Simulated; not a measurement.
Related calculations, starting from Zn3SbN3 (Cm).

```xyz
7
Lattice="3.3939 -3.2832 0.0000 3.3939 3.2832 0.0000 -3.2156 0.0000 4.5561" Properties=species:S:1:pos:R:3 pbc="T T T"
Zn    3.9825    0.0000    0.5380
Zn    1.9629   -1.4484    2.3684
Zn    1.9629    1.4484    2.3684
Sb    0.4030    0.0000    0.0110
N     3.6280    1.7435    1.3663
N     3.6280   -1.7435    1.3663
N     2.1311    0.0000    3.7004
```

The cell and positions are those that the Materials Project relaxed with its own functionals (PBE, PBE+U or r2SCAN), kept fixed. Spin-orbit coupling is left out unless a run names it.

Gaps on one mesh (4×4×4 mesh, 423 empty bands, screening to 150 eV, PAW set soft_1 files) as the start is changed. Program: an electronic-structure code.

```tsv
run	U (eV)	start gap (eV)	G0W0 gap (eV)
PBE	0	1.432	2.140
PBE+U(Zn-d,2)	2	1.484	2.152
PBE+U(Zn-d,10)	10	1.604	2.226
```

Fit the last column against U by a straight line and predict the withheld run, PBE+U(Zn-d,8) (U = 8). How good is the prediction?

Least squares: the means are x = 4 and y = 2.173 eV; Σ(x − x̄)(y − ȳ) = 0.4904 and Σ(x − x̄)² = 56, so the slope is 0.008757.

G0W0: 2.138 +0.00876 x eV, with an r.m.s. residual of 0.003 eV. It predicts 2.208 eV; the run gave 2.207 eV, a miss of −0.001 eV, 1 % of the range of the series. The prediction is good.

The slopes are 0.017 (start) and 0.009 (G0W0) eV per unit.

Limits: not at the basis limit; d shell near the gap, gap tends to lie low; no spin-orbit coupling.

Measured cost of this study's runs, whether or not they are used above (G0W0, Zn3SbN3, 7 atoms, k-mesh 4×4×4, cutoff 420 eV, 423 empty bands, screening cutoff 150 eV, contour deformation), all on 1 × NVIDIA H100 80GB HBM3 (shared by up to 6 runs) with 2 threads of AMD EPYC 7R13 (Zen 3), shared host:

| level | runs | wall time |
| --- | --- | --- |
| PBE | 1 | 53 s |
| PBE+U | 3 | 57 s to 1.7 min each |

[Paths, hosts, dates, memory and timing lines, banners, echoed tables and standing remarks are left out of the program output.]

[Logs are printed without paths, hosts, clocks, repeated set-up lines and the standing remarks that a program may print on its own settings, such as how far it seeks lower states.]

[Runs of the session that timed out or met a known fault of the program may be left out.]

[Cells called generated may have been cut or substituted from an entry of the Crystallography Open Database or the Materials Project.]

[Hosts, paths, dates, database ids (printed as entryN), source tags and the programs' standing remarks are cut or masked in the printed files.]
